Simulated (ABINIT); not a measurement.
# MgTe (Fm-3m): G0W0 with ABINIT, start to end

Wanted: ground state, empty states, screening and self-energy for MgTe (Fm-3m).

Program: ABINIT 10.8.3. Level of theory: LDA and many-body steps on it, plane waves. Results are calculated unless marked as measured.

## Step 1: Starting point

It takes space group Fm-3m (No. 225, cubic). The conventional cell has a = 5.945 Å, b = 5.945 Å, c = 5.945 Å, α = 90.00°, β = 90.00°, γ = 90.00°. Nearest to Mg lie 6 Te at 2.97 Å. Te has 6 Mg at 2.97 Å nearest. Farther neighbours and most contacts between anions are not listed.

Structure file:

```cif
data_structure
_symmetry_space_group_name_H-M 'P 1'
_symmetry_Int_Tables_number 1
_cell_length_a 4.2036
_cell_length_b 4.2036
_cell_length_c 4.2036
_cell_angle_alpha 60.000
_cell_angle_beta 60.000
_cell_angle_gamma 60.000
_cell_volume 52.52
loop_
_atom_site_label
_atom_site_type_symbol
_atom_site_fract_x
_atom_site_fract_y
_atom_site_fract_z
_atom_site_occupancy
Mg1 Mg 0.00000 0.00000 0.00000 1
Te2 Te 0.50000 0.50000 0.50000 1
```

The cell and positions are those that the Materials Project relaxed with its own functionals (PBE, PBE+U or r2SCAN), kept fixed. This is not the form that MgTe usually takes at ambient conditions. Spin-orbit coupling is left out unless a step names it.

## Step 2: Ground state

This step: ABINIT 10.8.3; DFT, LDA, plane waves, norm-conserving pseudopotentials.

The ground-state density comes first.

File run.abi:

```
acell 3*1.0 Angstrom
rprim 
  -0.000000000000 2.972395220000 2.972395220000
  2.972395220000 0.000000000000 2.972395220000
  2.972395220000 2.972395220000 0.000000000000
ntypat 2
znucl 12 52
natom 2
typat 1 2
xred 
  0.000000000000 0.000000000000 0.000000000000
  0.500000000000 0.500000000000 0.500000000000
pp_dirpath "pseudos"
pseudos "Mg.upf, Te.upf"
ecut 39
ngkpt 6 6 6
nshiftk 1
shiftk 0 0 0
kptopt 1
chksymbreak 0
nband 22
occopt 1
tolvrs 1e-10
nstep 60
prtwf 0
optforces 0
optstress 0
indata_prefix "in"
outdata_prefix "out"
tmpdata_prefix "tmp"
```

Launch:

```console
OMP_NUM_THREADS=1 mpirun -n 8 abinit run.abi > log
```

Numbers of over 12 decimals in the logs are rounded to 6 here.

Log:

```text
.Version 10.8.3 of ABINIT. v10.8.2 released Aug 2026.

 Symmetries : space group Fm -3 m (#225); Bravais cF (face-center cubic)
================================================================================
 Values of the parameters that define the memory need of the present run
     intxc =       0    ionmov =       0      iscf =       7    lmnmax =       6
     lnmax =       6     mgfft =      48  mpssoang =       3    mqgrid =    3001
     natom =       2  nloc_mem =       1    nspden =       1   nspinor =       1
    nsppol =       1      nsym =      48    n1xccc =    2501    ntypat =       2
    occopt =       1   xclevel =       1
-    mband =          22        mffmem =           1         mkmem =           2
       mpw =        4152          nfft =      110592          nkpt =          16
================================================================================
  Rough estimation (10% accuracy) of disk space for files :
================================================================================

--------------------------------------------------------------------------------
------------- Echo of variables that govern the present computation ------------
--------------------------------------------------------------------------------
 -outvars: echo values of preprocessed input variables --------
            acell      1.8897261259E+00  1.8897261259E+00  1.8897261259E+00 Bohr

      chksymbreak           0
             ecut      3.90000000E+01 Hartree
-          fftalg         312

              ixc       -1012
              kpt      0.00000000E+00  0.00000000E+00  0.00000000E+00
                       1.66666667E-01  0.00000000E+00  0.00000000E+00
                       3.33333333E-01  0.00000000E+00  0.00000000E+00
                       5.00000000E-01  0.00000000E+00  0.00000000E+00
                       1.66666667E-01  1.66666667E-01  0.00000000E+00
                       3.33333333E-01  1.66666667E-01  0.00000000E+00
                       5.00000000E-01  1.66666667E-01  0.00000000E+00
                      -3.33333333E-01  1.66666667E-01  0.00000000E+00
                      -1.66666667E-01  1.66666667E-01  0.00000000E+00
   [... 5 further rows ...]
                      -3.33333333E-01  3.33333333E-01  1.66666667E-01
                      -3.33333333E-01  5.00000000E-01  1.66666667E-01
         kptrlatt        6    0    0      0    6    0      0    0    6
          kptrlen      4.76619350E+01
P           mkmem           2
            natom           2
            nband          22
            ngfft          48      48      48
             nkpt          16
            nstep          60
             nsym          48
           ntypat           2
              occ      2.000000  2.000000  2.000000  2.000000  2.000000  2.000000
                       2.000000  2.000000  2.000000  2.000000  2.000000  2.000000
                       2.000000  2.000000  2.000000  2.000000  2.000000  0.000000
                       0.000000  0.000000  0.000000  0.000000
        optforces           0
        optstress           0
            prtwf           0
            rprim     -0.0000000000E+00  2.9723952200E+00  2.9723952200E+00
[...]
spgroup         225

           tolvrs      1.00000000E-10

             xred      0.0000000000E+00  0.0000000000E+00  0.0000000000E+00
[...]
znucl       12.00000   52.00000

================================================================================

 chkinp: Checking input parameters for consistency.

================================================================================
== DATASET  1 ==================================================================
-   mpi_nproc: 8, omp_nthreads: 1 (-1 if OMP is not activated)

--- !DatasetInfo
iteration_state: {dtset: 1, }
dimensions: {natom: 2, nkpt: 16, mband: 22, nsppol: 1, nspinor: 1, nspden: 1, mpw: 4152, }
cutoff_energies: {ecut:  39.0, pawecutdg:  -1.0, }
electrons: {nelect:   3.40000000E+01, charge:   0.00000000E+00, occopt:   1.00000000E+00, tsmear:   1.00000000E-02, }

 Real(R)+Recip(G) space primitive vectors, cartesian coordinates (Bohr,Bohr^-1):
 R(1)=  0.0000000  5.6170129  5.6170129  G(1)= -0.0890153  0.0890153  0.0890153
 R(2)=  5.6170129  0.0000000  5.6170129  G(2)=  0.0890153 -0.0890153  0.0890153
 R(3)=  5.6170129  5.6170129  0.0000000  G(3)=  0.0890153  0.0890153 -0.0890153
 Unit cell volume ucvol=  3.5444288E+02 bohr^3
 Angles (23,13,12)=  6.00000000E+01  6.00000000E+01  6.00000000E+01 degrees

 getcut: wavevector=  0.0000  0.0000  0.0000  ngfft=  48  48  48
         ecut(hartree)=     39.000   => boxcut(ratio)=   2.14943

--- Pseudopotential description ------------------------------------------------
- Mg Generated using ONCVPSP code by D. R. Hamann
- 12.00000  10.00000  180309                  znucl, zion, pspdat
12 -1012 1 -1 1510                            pspcod,pspxc,lmax,lloc,mmax
     nproj     2     2     0
  pspatm : epsatm=    9.23542517
         --- l  ekb(1:nproj) -->
[...]
pspatm: atomic psp has been read  and splines computed

- Te Generated using ONCVPSP code by D. R. Hamann
- 52.00000  24.00000  180309                  znucl, zion, pspdat
12 -1012 2 -1 1278                            pspcod,pspxc,lmax,lloc,mmax
     nproj     2     2     2
  pspatm : epsatm=   29.40961451
         --- l  ekb(1:nproj) -->
[...]
2   -3.464597   -1.010459
 pspatm: atomic psp has been read  and splines computed

   1.31393135E+03                                ecore*ucvol(ha*bohr**3)
--------------------------------------------------------------------------------

_setup2: Arith. and geom. avg. npw (full set) are    4120.144    4120.125

================================================================================

--- !BeginCycle
iteration_state: {dtset: 1, }
solver: {iscf: 7, nstep: 60, nline: 4, wfoptalg: 0, }
tolerances: {tolvrs: 1.00E-10, }

     iter   Etot(hartree)      deltaE(h)  residm     vres2
 ETOT  1  -340.10017273639    -3.401E+02 6.089E-01 9.909E+01
 ETOT  2  -340.29233192113    -1.922E-01 5.504E-03 1.113E+01
 ETOT  3  -340.29456292136    -2.231E-03 5.418E-04 1.210E+00
 ETOT  4  -340.29471305073    -1.501E-04 9.998E-05 1.724E-02
 ETOT  5  -340.29471456867    -1.518E-06 1.145E-04 5.405E-03
 ETOT  6  -340.29471564185    -1.073E-06 3.288E-05 6.785E-05
 ETOT  7  -340.29471565121    -9.363E-09 2.285E-05 1.318E-05
 ETOT  8  -340.29471565484    -3.625E-09 1.901E-05 2.856E-07
 ETOT  9  -340.29471565494    -1.069E-10 8.970E-06 8.091E-10
 ETOT 10  -340.29471565492     2.012E-11 1.247E-05 6.895E-13

 At SCF step   10       vres2   =  6.89E-13 < tolvrs=  1.00E-10 =>converged.

--- !ResultsGS
iteration_state: {dtset: 1, }
comment   : Summary of ground state results
lattice_vectors:
- [ -0.0000000,   5.6170129,   5.6170129, ]
- [  5.6170129,   0.0000000,   5.6170129, ]
- [  5.6170129,   5.6170129,   0.0000000, ]
lattice_lengths: [   7.94366,    7.94366,    7.94366, ]
lattice_angles: [ 60.000,  60.000,  60.000, ] # degrees, (23, 13, 12)
lattice_volume:   3.5444288E+02
convergence: {deltae:  2.012E-11, res2:  6.895E-13, residm:  1.247E-05, diffor:  0.000E+00, }
etotal    :  -3.40294716E+02
entropy   :   0.00000000E+00
fermie    :   1.99322372E-01
cartesian_stress_tensor: null
pressure_GPa: null
xred      :
- [  0.0000E+00,   0.0000E+00,   0.0000E+00, Mg]
- [  5.0000E-01,   5.0000E-01,   5.0000E-01, Te]
cartesian_forces: null
force_length_stats: {min: null, max: null, mean: null, }

 Integrated electronic density in atomic spheres:
 ------------------------------------------------
 Atom  Sphere_radius  Integrated_density
    1        2.00000          8.24647721
    2        2.00000         20.00028012
================================================================================

 ----iterations are completed or convergence reached----

 Mean square residual over all n,k,spin=   36.559E-09; max=  12.466E-06
 reduced coordinates (array xred) for    2 atoms
       0.000000000000      0.000000000000      0.000000000000
       0.500000000000      0.500000000000      0.500000000000
 rms dE/dt=  0.0000E+00; max dE/dt=  0.0000E+00; dE/dt below (all hartree)
    1       0.000000000000      0.000000000000      0.000000000000
    2       0.000000000000      0.000000000000      0.000000000000

 cartesian coordinates (angstrom) at end:
    1      0.000000     0.000000     0.000000
    2      2.972395     2.972395     2.972395
 length scales=  1.889726125908  1.889726125908  1.889726125908 bohr
              =  1.000000000000  1.000000000000  1.000000000000 angstroms
 prteigrs : about to open file out_EIG
 Fermi (or HOMO) energy (hartree) =   0.19932   Average Vxc (hartree)=  -0.36387
 Eigenvalues (hartree) for nkpt=  16  k points:
 kpt#   1, nband= 22, wtk=  0.00463, kpt=  0.0000  0.0000  0.0000 (reduced coord)
  -5.60446   -3.77398   -3.77398   -3.77398   -2.57262   -1.37475   -1.37475   -1.37475
  -1.10918   -1.10918   -1.10872   -1.10872   -1.10872   -0.22279    0.19932    0.19932
   0.19932    0.27283    0.42255    0.42255    0.42255    0.50444
 prteigrs : prtvol=0 or 1, do not print more k-points.

--- !EnergyTerms
iteration_state     : {dtset: 1, }
comment             : Components of total free energy in Hartree
kinetic             :  1.28177270705748E+02
hartree             :  1.19803610218602E+02
xc                  : -4.43254895368545E+01
Ewald energy        : -1.61226198376923E+02
psp_core            :  3.70703267642045E+00
local_psp           : -3.52513428852049E+02
non_local_psp       : -3.39175124898662E+01
total_energy        : -3.40294715654922E+02
total_energy_eV     : -9.25989094515236E+03
band_energy         : -5.79962209525825E+01

== END DATASET(S) ==============================================================
================================================================================

 -outvars: echo values of variables after computation  --------
           etotal     -3.4029471565E+02
            nband          22
             nkpt          16
          spgroup         225
 [... the other variables as echoed above ...]

 Calculation completed.
```

The job ended after 8.8 s (8 MPI ranks of Arm Neoverse V1, shared host; peak memory 0.63 GiB).

Numbers from this step:

```yaml
total_energy: -9259.8909 eV
gap: 0.3557 eV
k_of_the_valence_top: 0, 0, 0
k_of_the_conduction_bottom: 0.5, 0.5, 0
least_direct_gap: 2.000 eV
```

The gap is indirect, with the least direct gap 1.64 eV higher.

(Part 1 of 3 ends here.)

[Paths, hosts, dates, memory and timing lines, banners, echoed tables and standing remarks are left out of the program output.]

[Logs are printed without paths, hosts, clocks, repeated set-up lines and the standing remarks that a program may print on its own settings, such as how far it seeks lower states.]

[Runs of the session that timed out or met a known fault of the program may be left out.]

[Hosts, paths, dates, database ids (printed as entryN), source tags and the programs' standing remarks are cut or masked in the printed files.]

[G0W0 gaps are taken among the corrected bands and points alone; a level outside them can change the order at an edge.]

[Where the unnamed code stands beside ABINIT at settings called matched, ABINIT's density can come from a denser mesh and the files from another edition; pairs whose starting gaps differed by over 0.03 eV were left out, so agreement reads better than it is.]
